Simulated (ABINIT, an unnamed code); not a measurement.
# BAs (F-43m): elastic constants by linear response, part 2 of 3

How stiff is BAs (F-43m), and how do its ions respond?

ABINIT 10.8.3; DFT LDA, scalar-relativistic, plane waves, PseudoDojo norm-conserving pseudopotentials.

So far. Step 3 (Relaxation): The volume changes by -2.8 % in this run and stands -2.8 % from the first cell. Step 6 (Linear response at Γ): The acoustic modes at Γ come out as far as 1.3 cm⁻¹ from zero, where they should vanish, a small numerical error; the Born charges miss their sum rule by 2.7e-5 e, which is good. The relaxed cell has a = 4.732 Å (conventional setting).

### Step 7. Modes with the sum rule

anaddb reads the merged derivatives, imposes the acoustic sum rule and charge neutrality, and adds the LO-TO term along chosen directions. Relaxed-ion constants follow from the clamped ones, the internal strain and the force constants.

The input, anaddb.abi:

```
ddb_filepath "gamma_DDB"
output_file "anaddb.abo"
outdata_prefix "anaddb"
asr 1
chneut 1
enunit 2
eivec 1
nph1l 1
qph1l 0.0 0.0 0.0 1.0
dieflag 3
nph2l 3
qph2l 
    1.0 0.0 0.0 0.0
    0.0 0.0 1.0 0.0
    1.0 1.0 1.0 0.0
elaflag 3
instrflag 1
piezoflag 3
```

The input, mrgddb.in:

```
gamma_DDB
merged
2
dfpt_gammao_DS2_DDB
gso_DDB
```

Command:

```bash
$ mrgddb < mrgddb.in > mrgddb.log
$ OMP_NUM_THREADS=1 anaddb anaddb.abi > anaddb.log
```

anaddb.abo, the main output file:

```text
[banners, grids, parts of the stress and lines that vanish by symmetry left out]
-outvars_anaddb: echo values of input variables ----------------------

 Flags :
[...]
Dielectric Tensor and Effective Charges
[...]
Effective charge tensors after
[...]
Phonon wavevector (reduced coordinates) :  0.00000  0.00000  0.00000
 Phonon energies in Hartree :
[...]
Phonon energies in meV     :
-  0.000000E+00  0.000000E+00  0.000000E+00  8.683841E+01  8.683841E+01
-  8.683841E+01
 Phonon frequencies in cm-1    :
-  0.000000E+00  0.000000E+00  0.000000E+00  7.003990E+02  7.003990E+02
-  7.003990E+02
 Phonon frequencies in Thz     :
-  0.000000E+00  0.000000E+00  0.000000E+00  2.099744E+01  2.099744E+01
-  2.099744E+01
 Phonon energies in Kelvin  :
-  0.000000E+00  0.000000E+00  0.000000E+00  1.007718E+03  1.007718E+03
-  1.007718E+03
[...]
-  1  0.00000000E+00  1.20215806E-06 -2.52957035E-03
-     0.00000000E+00  0.00000000E+00  0.00000000E+00
-  2  0.00000000E+00  1.20215859E-06 -2.52957146E-03
-     0.00000000E+00  0.00000000E+00  0.00000000E+00
[...]
-  1  0.00000000E+00 -2.52957035E-03 -1.20215806E-06
-     0.00000000E+00  0.00000000E+00  0.00000000E+00
-  2  0.00000000E+00 -2.52957146E-03 -1.20215859E-06
-     0.00000000E+00  0.00000000E+00  0.00000000E+00
[...]
-  1  2.52957063E-03  0.00000000E+00  0.00000000E+00
-     0.00000000E+00  0.00000000E+00  0.00000000E+00
-  2  2.52957174E-03  0.00000000E+00  0.00000000E+00
-     0.00000000E+00  0.00000000E+00  0.00000000E+00
[...]
-  1  0.00000000E+00 -4.31753555E-07 -6.65913101E-03
-     0.00000000E+00  0.00000000E+00  0.00000000E+00
-  2  0.00000000E+00  0.00000000E+00  9.60895701E-04
-     0.00000000E+00  0.00000000E+00  0.00000000E+00
[...]
-  1  4.79623045E-07 -6.65913099E-03  4.31760207E-07
-     0.00000000E+00  0.00000000E+00  0.00000000E+00
-  2  0.00000000E+00  9.60895699E-04  0.00000000E+00
-     0.00000000E+00  0.00000000E+00  0.00000000E+00
[...]
-  1  6.65913101E-03  4.79629033E-07  0.00000000E+00
-     0.00000000E+00  0.00000000E+00  0.00000000E+00
-  2 -9.60895701E-04  0.00000000E+00  0.00000000E+00
-     0.00000000E+00  0.00000000E+00  0.00000000E+00
[...]
-     1         -0.000000     0.000000    -0.000000     0.000000
-     2          0.000000    -0.000000    -0.000000     0.000000
-     3          0.000000     0.000000     0.000000     0.000000
-     4         -0.000008     0.000040     0.609484     0.609484
-     5         -0.000044     0.609484    -0.000040     0.609484
-     6         -0.609484    -0.000044    -0.000008     0.609484
[...]
-   1     Real    0.0000E+00  0.0000E+00  0.0000E+00  0.0000E+00  0.0000E+00  0.0000E+00  0.0000E+00
[...]
-   2     Real    0.0000E+00  0.0000E+00  0.0000E+00  0.0000E+00  0.0000E+00  0.0000E+00  0.0000E+00
[...]
-   3     Real    0.0000E+00  0.0000E+00  0.0000E+00  0.0000E+00  0.0000E+00  0.0000E+00  0.0000E+00
[...]
-   4     Real    0.0000E+00  7.0688E-14  1.6816E-05 -1.5122E-14 -2.3324E-10  1.0903E-09  1.6816E-05
[...]
-   5     Real    8.7232E-14  1.6816E-05  7.0690E-14 -1.2111E-09  7.8527E-14 -1.0903E-09  1.6816E-05
[...]
-   6     Real    1.6816E-05  8.7234E-14  0.0000E+00  1.2112E-09  2.3316E-10  1.6793E-14  1.6816E-05
[...]
Phonon at Gamma, with non-analyticity in the
[...]
Phonon energies in Hartree :
[...]
Phonon energies in meV     :
-  0.000000E+00  0.000000E+00  0.000000E+00  8.683841E+01  8.683841E+01
-  8.736172E+01
 Phonon frequencies in cm-1    :
-  0.000000E+00  0.000000E+00  0.000000E+00  7.003990E+02  7.003990E+02
-  7.046198E+02
 Phonon frequencies in Thz     :
-  0.000000E+00  0.000000E+00  0.000000E+00  2.099744E+01  2.099744E+01
-  2.112397E+01
 Phonon energies in Kelvin  :
-  0.000000E+00  0.000000E+00  0.000000E+00  1.007718E+03  1.007718E+03
-  1.013791E+03
[...]
-  1  0.00000000E+00  1.20048337E-06 -2.52957035E-03
-     0.00000000E+00  0.00000000E+00  0.00000000E+00
-  2  0.00000000E+00  1.20048389E-06 -2.52957146E-03
-     0.00000000E+00  0.00000000E+00  0.00000000E+00
[...]
Phonon at Gamma, with non-analyticity in the
[...]
Phonon energies in Hartree :
[...]
Phonon energies in meV     :
-  0.000000E+00  0.000000E+00  0.000000E+00  8.683841E+01  8.683841E+01
-  8.736172E+01
 Phonon frequencies in cm-1    :
-  0.000000E+00  0.000000E+00  0.000000E+00  7.003990E+02  7.003990E+02
-  7.046198E+02
 Phonon frequencies in Thz     :
-  0.000000E+00  0.000000E+00  0.000000E+00  2.099744E+01  2.099744E+01
-  2.112397E+01
 Phonon energies in Kelvin  :
-  0.000000E+00  0.000000E+00  0.000000E+00  1.007718E+03  1.007718E+03
-  1.013791E+03
[...]
Phonon at Gamma, with non-analyticity in the
[...]
Phonon energies in Hartree :
[...]
Phonon energies in meV     :
-  0.000000E+00  0.000000E+00  0.000000E+00  8.683841E+01  8.683841E+01
-  8.736172E+01
 Phonon frequencies in cm-1    :
-  0.000000E+00  0.000000E+00  0.000000E+00  7.003990E+02  7.003990E+02
-  7.046198E+02
 Phonon frequencies in Thz     :
-  0.000000E+00  0.000000E+00  0.000000E+00  2.099744E+01  2.099744E+01
-  2.112397E+01
 Phonon energies in Kelvin  :
-  0.000000E+00  0.000000E+00  0.000000E+00  1.007718E+03  1.007718E+03
-  1.013791E+03
[...]
-  1  6.05808605E-07 -2.52956807E-03 -3.55505850E-06
-     0.00000000E+00  0.00000000E+00  0.00000000E+00
-  2  6.05813295E-07 -2.52956917E-03 -3.55505564E-06
-     0.00000000E+00  0.00000000E+00  0.00000000E+00
[...]
-  1  2.52957055E-03  6.05398912E-07  2.97439981E-07
-     0.00000000E+00  0.00000000E+00  0.00000000E+00
-  2  2.52957165E-03  6.05394757E-07  2.97435691E-07
-     0.00000000E+00  0.00000000E+00  0.00000000E+00
[...]
-  1  1.20815035E-03  3.98692608E-03 -5.19507643E-03
-     0.00000000E+00  0.00000000E+00  0.00000000E+00
-  2 -1.74333029E-04 -5.75303313E-04  7.49636342E-04
-     0.00000000E+00  0.00000000E+00  0.00000000E+00
[...]
-  1  5.30123162E-03 -3.69690471E-03 -1.60432691E-03
-     0.00000000E+00  0.00000000E+00  0.00000000E+00
-  2 -7.64954267E-04  5.33453966E-04  2.31500301E-04
-     0.00000000E+00  0.00000000E+00  0.00000000E+00
[...]
Direction                     Dielectric constant
[...]
Elastic Tensor (clamped ion) (unit:10^2GP):
[...]
Elastic Tensor (relaxed ion) (unit:10^2GP):
[...]
Calculation of the tensor related to piezoelectric effetc
[...]
Proper piezoelectric constants (clamped ion) (unit:c/m^2)
[...]
Increase cutoff energy or k-points sampling.
[...]
Proper piezoelectric constants (relaxed ion) (unit:c/m^2)
[...]
-0.00000000      0.14122759     -0.00000000
      0.00000000     -0.00000000      0.14122776
-
```

This step gave:

* miss of the charge sum rule: 2.70e-5 e
* mean static dielectric constant: 9.717
* highest mode moved by the LO-TO term: 704.6 cm⁻¹

No LO-TO term; unit eigenvectors of the mass-weighted matrix, from anaddb's displacements. The modes at Γ (shares of kinetic energy by element, %):

| mode | frequency (cm⁻¹) | symmetry | B % | As % |
| --- | --- | --- | --- | --- |
| 1 | 0.0 | acoustic | 13 | 87 |
| 2 | 0.0 | acoustic | 13 | 87 |
| 3 | 0.0 | acoustic | 13 | 87 |
| 4 | 700.4 | T2 | 87 | 13 |
| 5 | 700.4 | T2 | 87 | 13 |
| 6 | 700.4 | T2 | 87 | 13 |

Displacements in mode 4 (700.4 cm⁻¹), the largest set to 1:
```
B1   0.00  0.00 -1.00
As2  0.00  0.00  0.14
```

Trace of the oscillator strength, degenerate modes summed. Lines of the infrared spectrum (strongest = 100):

| position (cm⁻¹) | lines merged | IR intensity, relative |
| --- | --- | --- |
| 700 | 3 | 100 |

Static dielectric tensor (ions relaxed, fixed cell):

```
9.72 0.00 0.00
0.00 9.72 0.00
0.00 0.00 9.72
```

C, clamped ions (GPa):

```
289.5  75.3  75.3   0.0   0.0   0.0
 75.3 289.5  75.3   0.0   0.0   0.0
 75.3  75.3 289.5   0.0   0.0   0.0
  0.0   0.0   0.0 177.2   0.0   0.0
  0.0   0.0   0.0   0.0 177.2   0.0
  0.0   0.0   0.0   0.0   0.0 177.2
```

C, relaxed ions (GPa):

```
289.5  75.3  75.3   0.0   0.0   0.0
 75.3 289.5  75.3   0.0   0.0   0.0
 75.3  75.3 289.5   0.0   0.0   0.0
  0.0   0.0   0.0 156.1   0.0   0.0
  0.0   0.0   0.0   0.0 156.1   0.0
  0.0   0.0   0.0   0.0   0.0 156.1
```

Piezoelectric e, clamped ions (C/m²). Tensor:

| field along | xx | yy | zz | yz | xz | xy |
| --- | --- | --- | --- | --- | --- | --- |
| x | 0 | 0 | 0 | -0.0058 | 0 | 0 |
| y | 0 | 0 | 0 | 0 | -0.0058 | 0 |
| z | 0 | 0 | 0 | 0 | 0 | -0.0058 |

Piezoelectric e, relaxed ions (C/m²). Tensor:

| field along | xx | yy | zz | yz | xz | xy |
| --- | --- | --- | --- | --- | --- | --- |
| x | 0 | 0 | 0 | 0.1412 | 0 | 0 |
| y | 0 | 0 | 0 | 0 | 0.1412 | 0 |
| z | 0 | 0 | 0 | 0 | 0 | 0.1412 |

The rule moves no optical mode by more than 0.1 cm⁻¹.

[end of part 2 of 3]

[Host names and launcher messages were left out of these logs when they were recorded.]

[Logs are printed without paths, hosts, clocks, repeated set-up lines and the standing remarks that a program may print on its own settings, such as how far it seeks lower states.]

[Hosts, paths, dates, database ids (printed as entryN), source tags and the programs' standing remarks are cut or masked in the printed files.]
